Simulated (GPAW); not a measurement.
## P2Ru (Pnnm): G0W0 on several meshes in GPAW

How does the mesh move the gap of P2Ru (Pnnm)?

Method: LDA and many-body steps on it, plane waves, in GPAW 26.7.0.

## Step 1: The structure

Symmetry: Pnnm, No. 58, orthorhombic system. The conventional cell has a = 5.117 Å, b = 5.891 Å, c = 2.871 Å, α = 90.00°, β = 90.00°, γ = 90.00°. P has 1 P at 2.23 Å and 3 Ru at 2.35 to 2.37 Å nearest. Nearest to Ru lie 6 P at 2.35 to 2.37 Å. Farther neighbours are not listed.

Structure file:

```xyz
6
Lattice="5.1169 0.0000 0.0000 0.0000 5.8915 0.0000 0.0000 0.0000 2.8709" Properties=species:S:1:pos:R:3 pbc="T T T"
P     0.8274    2.1958    0.0000
P     4.2895    3.6957    0.0000
P     3.3859    0.7500    1.4354
P     1.7310    5.1415    1.4354
Ru    0.0000    0.0000    0.0000
Ru    2.5585    2.9457    1.4354
```

The cell and positions come from the Crystallography Open Database and are kept as given unless a step says otherwise.

## Step 2: Empty states on the mesh, 4×4×6 mesh, 301 bands

This step: GPAW 26.7.0; DFT, LDA, plane waves, PAW.

The sums over transitions need many empty states on a uniform mesh; this step solves for them.

run.py

```python
import json
import numpy as np
from gpaw.mpi import world
from gpaw import GPAW

calc = GPAW('gs.gpw').fixed_density(kpts={'size': (4, 4, 6), 'gamma': True},
    parallel={'domain': 1, 'band': 1},
    txt='nscf.txt')
calc.diagonalize_full_hamiltonian(nbands=301)
calc.write('full.gpw', mode='all')
res = {}
kpts = calc.get_ibz_k_points()
res['kpts'] = kpts
res['eigenvalues'] = [calc.get_eigenvalues(kpt=k) for k in range(len(kpts))]
res['n_electrons'] = calc.get_number_of_electrons()

if world.rank == 0:
    with open('result.json', 'w') as f:
        json.dump(res, f, default=lambda x: x.tolist())
```

Started as:

```
mpirun -n 4 gpaw python run.py
```

Numbers of over 12 decimals in the logs are rounded to 6 here.

Log:

```text
Diagonalizing LCAO Hamiltonian
Converting LCAO to pw mode
convergence criteria:
- Maximum integral of absolute [eigenst]ate change: 4e-08 eV^2 / valence electron
maximum number of iterations: 100

SCF iterations
|iter     |     time |      energy | eigst |  dens |
|iter:   1|  |             | +0.61 |       |
|iter:   2|  |             | -1.00 |       |
|iter:   3|  |             | -2.12 |       |
[...]
|iter:   9|  |             | -6.62 |       |
|iter:  10|  |             | -7.35 |       |
|iter:  11|  |             | -7.95c|       |
SCF steps: 11
  __  _  _
 | _ |_)|_||  |
 |__||  | ||/\| - 26.7.0

Input parameters:
  mode=PW(ecut=450.000000),
  convergence={'density': 1e-06, 'bands': -3},
  gpts=array([27, 30, 15]),
  kpts=MonkhorstPack(size=(4, 4, 6), gamma=True),
  maxiter=100,
  nbands=35,
  occupations=Occupations(name='fermi-dirac', width=0.001, fixmagmom=False),
  parallel={'domain': 1, 'band': 1},
  xc=XC(name='LDA')
Matrix size: 1906x1906
# Writing to full.gpw (mode='all')
  [... matrices ...]

timing:  # [seconds]
  Total: 37.483  # ━━━━━━━━━━━━━━━━━━━━━━━━━━━━━━━━━━━━━━━━━━━━━━━━━━━━━━━━━━
```

Run time: 49 s. Hardware: 4 MPI ranks of AMD EPYC 7R43, shared host; peak memory 2.2 GiB.

Numbers from this step:

| Item | Value |
| --- | --- |
| gap | 0.5268 eV |
| k of the valence top | 0, 0.5, 0.5 |
| k of the conduction bottom | 0, 0, 0.1667 |
| least direct gap | 1.167 eV |
| k points computed | 40 |
| lowest point of the top converged band, above the valence top | 112.1153 eV |

On this mesh the gap is 0.527 eV.

## Step 3: 4×4×6

G0W0 replaces the xc potential by the self-energy, built once from these orbitals. Only a window of levels is corrected, while the sums run over the empty bands that the input names.

This step: G0W0 on LDA, plane waves, PAW.

run.py

```python
import json
import numpy as np
from gpaw.mpi import world
from gpaw.response.g0w0 import G0W0

gw = G0W0('full.gpw',
    filename='gw',
    kpts=[0, 1, 5, 11],
    bands=(24, 28),
    ecut=78,
    nbands=135,
    integrate_gamma='WS',
    ppa=True)
gw.calculate()
res = {mode: {k: v for k, v in r.items() if k != 'sigma_eskwn'}
       for mode, r in gw.all_results.items()}

if world.rank == 0:
    with open('result.json', 'w') as f:
        json.dump(res, f, default=lambda x: x.tolist())
```

Started as:

```
mpirun -n 4 gpaw python run.py
```

Log:

```text
Using integrator: PointIntegrator
FrequencyGridDescriptor(from 0.000+0.000j to 0.000+27.211j eV, 2 points)
Nonperiodic BCs:  [False False False]
Using integrator: PointIntegrator
FrequencyGridDescriptor(from 0.000+0.000j to 0.000+27.211j eV, 2 points)
Nonperiodic BCs:  [False False False]
  ___  _ _ _
 |   || | | |
 | | || | | |
 |__ ||_____|
 |___|

BZ k-points: Symmetries present (total): 4

  [... matrices ...]
96 k-points: 4 x 4 x 6 Monkhorst-Pack grid + [1/8,1/8,1/12]
40 k-points in the irreducible part of the Brillouin zone
       k-points in crystal coordinates                weights
   0:     0.00000000    0.00000000    0.00000000          1/96
   1:     0.00000000    0.00000000    0.16666667          2/96
   2:     0.00000000    0.00000000    0.33333333          2/96
   3:     0.00000000    0.00000000    0.50000000          1/96
   4:     0.00000000    0.25000000    0.00000000          2/96
   5:     0.00000000    0.25000000    0.16666667          4/96
   6:     0.00000000    0.25000000    0.33333333          4/96
   7:     0.00000000    0.25000000    0.50000000          2/96
   8:     0.00000000    0.50000000    0.00000000          1/96
   9:     0.00000000    0.50000000    0.16666667          2/96
          ...
  39:     0.50000000    0.50000000    0.50000000          1/96

Distributing spins, k-points and bands (1 x 4 x 4) over 4 processes
Number of blocks: 1

Quasi particle states:
k-points (IBZ indices): [0, 1, 5, 11]
Band range: (24, 28)
  [... matrices ...]
Computational parameters:
Plane wave cut-off: 78 eV
Number of bands: 135
Coulomb cutoff: None
Broadening: 0.1 eV

fxc modes: GW
Kernel: RPA
Using Godby-Needs plasmon-pole approximation:
  Fitting energy: i*E0, E0 = 1.000 Hartree
Summing all q:

Calculating screened Coulomb potential
No Coulomb truncation
FrequencyGridDescriptor(from 0.000+0.000j to 0.000+27.211j eV, 2 points)
Removing empty qpoint cache files...

Calculating chi0 body with:
    Ground state adapter containing:
    Number of spins: 1
    Number of kpoints: 96
    Number of irreducible kpoints: 40
    Number of completely occupied states: 26
    Number of partially occupied states: 26
    Occupied states memory: 4.820251 M / cpu

    Linear response parametrization:
    q_c: [0.0, 0.0, 1.3877787807814457e-17]
    Number of frequency points: 2
    Planewave cutoff: 78.0
    Number of bands: 135
    Number of planewaves: 131
    Broadening (eta): 1e-06
    comm.size: 4
    kncomm.size: 4
    blockcomm.size: 1

    Memory estimate of potentially large arrays:
        chi0_wGG: 0.523712 M / cpu
Integrating chi0 body.

Symmetries of q_c:
    Direct symmetries (Uq -> q): 4
    Indirect symmetries (TUq -> q): 0
In total 4 allowed symmetries.

  [... matrices ...]
40 groups of equivalent kpoints. 58.333333% reduction.

Integral kind: response function
Integrating chi0 head and wings.

Symmetries of q_c:
    Direct symmetries (Uq -> q): 4
    Indirect symmetries (TUq -> q): 0
In total 4 allowed symmetries.

  [... matrices ...]
40 groups of equivalent kpoints. 58.333333% reduction.

Integral kind: response function wings

Calculating chi0 body with:
    Ground state adapter containing:
    Number of spins: 1
    Number of kpoints: 96
    Number of irreducible kpoints: 40
    Number of completely occupied states: 26
    Number of partially occupied states: 26
[... the further q-points ...]

Results:
f:      Occupation numbers
eps:     KS-eigenvalues [eV]
vxc:     KS vxc [eV]
exx:     Exact exchange [eV]
sigma:   Self-energies [eV]
dsigma:  Self-energy derivatives
Z:       Renormalization factors
qp:      QP-energies [eV]

k-point 0 (0): (0.000, 0.000, 0.000)                GW
band       f     eps     vxc     exx   sigma  dsigma       Z      qp
                                                                   GW
  24   1.000   9.083 -23.883 -26.903   4.321  -0.310   0.763  10.076
  25   1.000   9.348 -24.517 -27.529   4.375  -0.309   0.764  10.389
  26   0.000  11.182 -15.095 -11.179  -3.184  -0.268   0.789  11.760
  27   0.000  12.691 -15.576 -10.604  -4.087  -0.279   0.782  13.383

k-point 1 (1): (0.000, 0.000, 0.167)                GW
band       f     eps     vxc     exx   sigma  dsigma       Z      qp
                                                                   GW
  24   1.000   8.475 -21.760 -24.019   3.384  -0.298   0.770   9.342
  25   1.000   8.940 -22.485 -25.414   4.040  -0.307   0.765   9.790
[...]
k-point 2 (5): (0.000, 0.250, 0.167)                GW
band       f     eps     vxc     exx   sigma  dsigma       Z      qp
                                                                   GW
[...]
k-point 3 (11): (0.000, 0.500, 0.500)                GW
band       f     eps     vxc     exx   sigma  dsigma       Z      qp
                                                                   GW
[...]
25   1.000   9.628 -15.881 -17.041   1.425  -0.256   0.796   9.839
  26   0.000  10.930 -23.954 -19.277  -2.859  -0.298   0.770  12.331
  27   0.000  10.930 -23.954 -19.277  -2.859  -0.298   0.770  12.332
```

Wall time 5.1 min (4 MPI ranks); peak memory 2.1 GiB.

This step gave:

| Property | Result |
| --- | --- |
| G0W0 gap on the mesh | 0.7039 eV |
| least direct G0W0 gap on the computed points | 1.259 eV |
| Z at the valence top | 0.7637 |
| Z at the conduction bottom | 0.7822 |
| starting gap on the mesh | 0.5268 eV |
| k of the valence top | 0, 0, 0 |
| k of the conduction bottom | 0, 0, 0.1667 |

The gap on the mesh goes from 0.53 eV to 0.70 eV, a correction of +0.18 eV.

## Step 4: Empty states on the mesh, 2×2×4 mesh, 145 bands

This step: DFT, LDA, plane waves, PAW.

run.py

```python
import json
import numpy as np
from gpaw.mpi import world
from gpaw import GPAW

calc = GPAW('gs.gpw').fixed_density(kpts={'size': (2, 2, 4), 'gamma': True},
    parallel={'domain': 1, 'band': 1},
    txt='nscf.txt')
calc.diagonalize_full_hamiltonian(nbands=145)
calc.write('full.gpw', mode='all')
res = {}
kpts = calc.get_ibz_k_points()
res['kpts'] = kpts
res['eigenvalues'] = [calc.get_eigenvalues(kpt=k) for k in range(len(kpts))]
res['n_electrons'] = calc.get_number_of_electrons()

if world.rank == 0:
    with open('result.json', 'w') as f:
        json.dump(res, f, default=lambda x: x.tolist())
```

Started as:

```
mpirun -n 4 gpaw python run.py
```

Log:

```text
Diagonalizing LCAO Hamiltonian
Converting LCAO to pw mode
convergence criteria:
- Maximum integral of absolute [eigenst]ate change: 4e-08 eV^2 / valence electron
maximum number of iterations: 100

SCF iterations
|iter     |     time |      energy | eigst |  dens |
|iter:   1|  |             | +0.61 |       |
|iter:   2|  |             | -1.00 |       |
|iter:   3|  |             | -2.18 |       |
[...]
|iter:   8|  |             | -6.53 |       |
|iter:   9|  |             | -7.25 |       |
|iter:  10|  |             | -8.01c|       |
SCF steps: 10
  __  _  _
 | _ |_)|_||  |
 |__||  | ||/\| - 26.7.0

Input parameters:
  mode=PW(ecut=450.000000),
  convergence={'density': 1e-06, 'bands': -3},
  gpts=array([27, 30, 15]),
  kpts=MonkhorstPack(size=(2, 2, 4), gamma=True),
  maxiter=100,
  nbands=35,
  occupations=Occupations(name='fermi-dirac', width=0.001, fixmagmom=False),
  parallel={'domain': 1, 'band': 1},
  xc=XC(name='LDA')
Matrix size: 1906x1906
# Writing to full.gpw (mode='all')
  [... matrices ...]

timing:  # [seconds]
  Total: 10.658  # ━━━━━━━━━━━━━━━━━━━━━━━━━━━━━━━━━━━━━━━━━━━━━━━━━━━━━━━━━━
```

The job ended after 17 s (4 MPI ranks; peak memory 1.9 GiB; 66 s of CPU time).

Numbers from this step:

```yaml
gap: 0.4355 eV
k_of_the_valence_top: 0, 0.5, 0.5
k_of_the_conduction_bottom: 0, 0, 0.25
least_direct_gap: 1.302 eV
k_points_computed: 12
lowest_point_of_the_top_converged_band_above_the_valence_top: 58.1924 eV
```

On this mesh the gap is 0.436 eV.

## Step 5: 2×2×4

This step: G0W0 on LDA, plane waves, PAW.

run.py

```python
import json
import numpy as np
from gpaw.mpi import world
from gpaw.response.g0w0 import G0W0

gw = G0W0('full.gpw',
    filename='gw',
    kpts=[0, 1, 5],
    bands=(24, 28),
    ecut=78,
    nbands=135,
    integrate_gamma='WS',
    ppa=True)
gw.calculate()
res = {mode: {k: v for k, v in r.items() if k != 'sigma_eskwn'}
       for mode, r in gw.all_results.items()}

if world.rank == 0:
    with open('result.json', 'w') as f:
        json.dump(res, f, default=lambda x: x.tolist())
```

Started as:

```
mpirun -n 4 gpaw python run.py
```

Log:

```text
Using integrator: PointIntegrator
FrequencyGridDescriptor(from 0.000+0.000j to 0.000+27.211j eV, 2 points)
Nonperiodic BCs:  [False False False]
Using integrator: PointIntegrator
FrequencyGridDescriptor(from 0.000+0.000j to 0.000+27.211j eV, 2 points)
Nonperiodic BCs:  [False False False]
  ___  _ _ _
 |   || | | |
 | | || | | |
 |__ ||_____|
 |___|

BZ k-points: Symmetries present (total): 4

  [... matrices ...]
16 k-points: 2 x 2 x 4 Monkhorst-Pack grid + [1/4,1/4,1/8]
12 k-points in the irreducible part of the Brillouin zone
       k-points in crystal coordinates                weights
   0:     0.00000000    0.00000000    0.00000000          1/16
   1:     0.00000000    0.00000000    0.25000000          2/16
   2:     0.00000000    0.00000000    0.50000000          1/16
[...]
9:     0.50000000    0.50000000    0.00000000          1/16
          ...
  11:     0.50000000    0.50000000    0.50000000          1/16

Distributing spins, k-points and bands (1 x 3 x 4) over 4 processes
Number of blocks: 1

Quasi particle states:
k-points (IBZ indices): [0, 1, 5]
Band range: (24, 28)
  [... matrices ...]
Computational parameters:
Plane wave cut-off: 78 eV
Number of bands: 135
Coulomb cutoff: None
Broadening: 0.1 eV

fxc modes: GW
Kernel: RPA
Using Godby-Needs plasmon-pole approximation:
  Fitting energy: i*E0, E0 = 1.000 Hartree
Summing all q:

Calculating screened Coulomb potential
No Coulomb truncation
FrequencyGridDescriptor(from 0.000+0.000j to 0.000+27.211j eV, 2 points)
Removing empty qpoint cache files...

Calculating chi0 body with:
    Ground state adapter containing:
    Number of spins: 1
    Number of kpoints: 16
    Number of irreducible kpoints: 12
    Number of completely occupied states: 26
    Number of partially occupied states: 26
[...]
chi0_wGG: 0.523712 M / cpu
Integrating chi0 body.

Symmetries of q_c:
    Direct symmetries (Uq -> q): 4
    Indirect symmetries (TUq -> q): 0
In total 4 allowed symmetries.

  [... matrices ...]
12 groups of equivalent kpoints. 25.0% reduction.

Integral kind: response function
Integrating chi0 head and wings.

Symmetries of q_c:
    Direct symmetries (Uq -> q): 4
    Indirect symmetries (TUq -> q): 0
In total 4 allowed symmetries.

  [... matrices ...]
12 groups of equivalent kpoints. 25.0% reduction.

Integral kind: response function wings

Calculating chi0 body with:
    Ground state adapter containing:
    Number of spins: 1
    Number of kpoints: 16
    Number of irreducible kpoints: 12
    Number of completely occupied states: 26
    Number of partially occupied states: 26
    Occupied states memory: 4.820251 M / cpu

    Linear response parametrization:
[... the further q-points ...]

Results:
f:      Occupation numbers
eps:     KS-eigenvalues [eV]
vxc:     KS vxc [eV]
exx:     Exact exchange [eV]
sigma:   Self-energies [eV]
dsigma:  Self-energy derivatives
Z:       Renormalization factors
qp:      QP-energies [eV]

k-point 0 (0): (0.000, 0.000, 0.000)                GW
band       f     eps     vxc     exx   sigma  dsigma       Z      qp
                                                                   GW
  24   1.000   9.083 -23.883 -27.016   4.439  -0.312   0.762  10.078
  25   1.000   9.348 -24.517 -27.616   4.470  -0.312   0.762  10.393
  26   0.000  11.182 -15.095 -11.059  -3.319  -0.270   0.787  11.747
[...]
k-point 1 (1): (0.000, 0.000, 0.250)                GW
band       f     eps     vxc     exx   sigma  dsigma       Z      qp
                                                                   GW
[...]
k-point 2 (5): (0.000, 0.500, 0.500)                GW
band       f     eps     vxc     exx   sigma  dsigma       Z      qp
                                                                   GW
[...]
26   0.000  10.930 -23.954 -19.069  -3.044  -0.301   0.769  12.346
  27   0.000  10.930 -23.954 -19.069  -3.045  -0.301   0.769  12.345
```

Run time: 27 s. Hardware: 4 MPI ranks; peak memory 1.3 GiB.

This step gave:

| Item | Value |
| --- | --- |
| G0W0 gap on the points computed | 0.8241 eV |
| least direct G0W0 gap on the computed points | 1.354 eV |
| Z at the valence top | 0.7624 |
| Z at the conduction bottom | 0.7760 |
| starting gap on the mesh | 0.4355 eV |
| k of the valence top | 0, 0, 0 |
| k of the conduction bottom | 0, 0, 0.25 |

Against G0W0 in GPAW (4×4×6 mesh, 135 bands, screening to 78 eV, Godby-Needs plasmon pole), the gap moves by +0.120 eV.

## Step 6: The runs together

Times are wall times on 4 MPI ranks of AMD EPYC 7R43, shared host, good to a factor of about two.

```tsv
run	mesh	bands	screening cutoff (eV)	DFT gap (eV)	gap on the mesh (eV)	direct (eV)	time
4×4×6	4×4×6	135	78	0.527	0.704	1.259	5.1 min
2×2×4	2×2×4	135	78	0.436	0.824	1.354	27 s
```

## Step 7: Results

| Item | Value |
| --- | --- |
| 4×4×6 | 0.704 eV |
| 2×2×4 | 0.824 eV |
| known limits | not at the basis limit; no spin polarisation; d states lean on the start; no spin-orbit coupling; coarse k mesh |

**Reading.** 2×2×4: +0.120 eV against 4×4×6, −0.091 eV of it in the start. Bands and cutoff are finite, so the gap is not at the basis limit. The miss can reach some tenths of an eV and take either sign; the mesh is an error of its own. These stock PAW sets were not made for GW. A denser mesh or path gives a starting gap of 0.44 eV: the GW mesh misses a band edge, so its gaps are not the fundamental one. The 4×4×6 mesh is coarse for this cell, which bears on the long-range parts of exchange and screening. The runs have no spin polarisation. For a closed low-spin shell that is the natural state; where a d or f shell is open it is a constraint, and the gap is then not the crystal's own. With d states at the gap, one-shot GW leans hard on its start. The many-body steps are scalar-relativistic: spin-orbit coupling is not in them.

[Paths, hosts, dates, memory and timing lines, banners, echoed tables and standing remarks are left out of the program output.]

[Logs are printed without paths, hosts, clocks, repeated set-up lines and the standing remarks that a program may print on its own settings, such as how far it seeks lower states.]

[Runs of the session that timed out or met a known fault of the program may be left out.]

[Hosts, paths, dates, database ids (printed as entryN), source tags and the programs' standing remarks are cut or masked in the printed files.]
